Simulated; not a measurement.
# TaC (Fm-3m): energy less the reference against volume, fitted and tested on a withheld row

The database entry behind the starting cell differs from later determinations by our own check (0.1 to 0.3 % short, probably kX units), so it need not match the best structure at ambient conditions.

System: TaC (Fm-3m), 1 C and 1 Ta in the cell. From the study “TaC (Fm-3m): zone-centre modes under pressure”.

Method: DFT PBEsol, scalar-relativistic, plane waves, PAW; PAW set soft_1. Settings shared by all rows: cutoff 420 eV, 16×16×16 k-mesh. Spin-orbit coupling is left out, which can matter for the heavy elements here. The runs are without spin polarisation, although the cell has an odd electron count. The PAW files were made for PBE; the program adapts parts of them to the functional of the run, but their partial waves stay those of PBE, an approximation that was not tested in this session. Only the zone centre was solved, so an instability at another wavevector cannot show here.

Each row is one cell with its response, relaxed at fixed volume as far as symmetry leaves anything free; energies are extrapolated to zero smearing, and E0 is that at rest; shape and atoms are relaxed in each cell where symmetry leaves them free; all runs use 16×16×16 k points and Methfessel-Paxton smearing of 0.2 eV.

Results; the value marked ? is withheld:

| volume (Å³/atom) | energy less the reference (meV/atom) |
| --- | --- |
| 9.8438 | ? |
| 10.063 | 87.1 |
| 10.281 | 47.2 |
| 10.5 | 20.3 |
| 10.719 | 4.9 |
| 10.828 | 1.2 |
| 10.938 | 0.0 |
| 11.156 | 4.5 |
| 11.375 | 17.6 |
| 11.594 | 38.3 |

What energy less the reference should the row at volume = 9.8438 Å³/atom hold? Fit a suitable law to the other rows.

**Law.** Energy against volume follows the Birch–Murnaghan form, which is a polynomial in the Eulerian strain: third order, a cubic in t = (V/10.828)^(−2/3) − 1. In symbols, E = c0 + c1 t + c2 t² + c3 t³, with energy less the reference in meV/atom.

**Fit.** Least squares on 9 rows gives c0 = 1.2065, c1 = 359.877, c2 = 26915.1 and c3 = 3221.69.

| volume (Å³/atom) | t | computed | fit | computed − fit |
| --- | --- | --- | --- | --- |
| 10.063 | 0.050059 | 87.1 | 87.07 | 0.03 |
| 10.281 | 0.035163 | 47.2 | 47.28 | -0.08 |
| 10.5 | 0.020718 | 20.3 | 20.24 | 0.06 |
| 10.719 | 0.0067678 | 4.9 | 4.88 | 0.02 |
| 10.828 | 0 | 1.2 | 1.21 | -0.01 |
| 10.938 | -0.0067157 | 0.0 | 0.00 | 0.00 |
| 11.156 | -0.019698 | 4.5 | 4.54 | -0.04 |
| 11.375 | -0.032321 | 17.6 | 17.58 | 0.02 |
| 11.594 | -0.044546 | 38.3 | 38.30 | 0.00 |

The slope vanishes at t = -0.006693, so the minimum lies at V = 10.828 × (1 + t)^(−3/2) = 10.94 Å³/atom. There B = V d²E/dV² = (4/9)(1 + t)² (d²E/dt²) / V = 345 GPa.

**Prediction.** At volume = 9.8438 Å³/atom, t = 0.06559, so the law predicts 141.51 meV/atom. The computed value is 141.2 meV/atom, 0.31 below the prediction. The row lies beyond the fitted rows, so this is an extrapolation. The miss is 8.4 times the rms residual of the fit, 0.04.

Measured cost of this study's runs, whether or not they are used above (PBEsol, TaC, 2 atoms, k-mesh 16×16×16, cutoff 420 eV), all on 4 threads of Intel Xeon at 2.70GHz, shared host:

| run | runs | wall time |
| --- | --- | --- |
| cell relaxation | 2 | 4.1 to 5.2 s each |
| DFPT phonons | 10 | 10 to 15 s each |
| SCF | 9 | 1 to 1.5 s each |

[Hosts, paths, dates, database ids (printed as entryN), source tags and the programs' standing remarks are cut or masked in the printed files.]
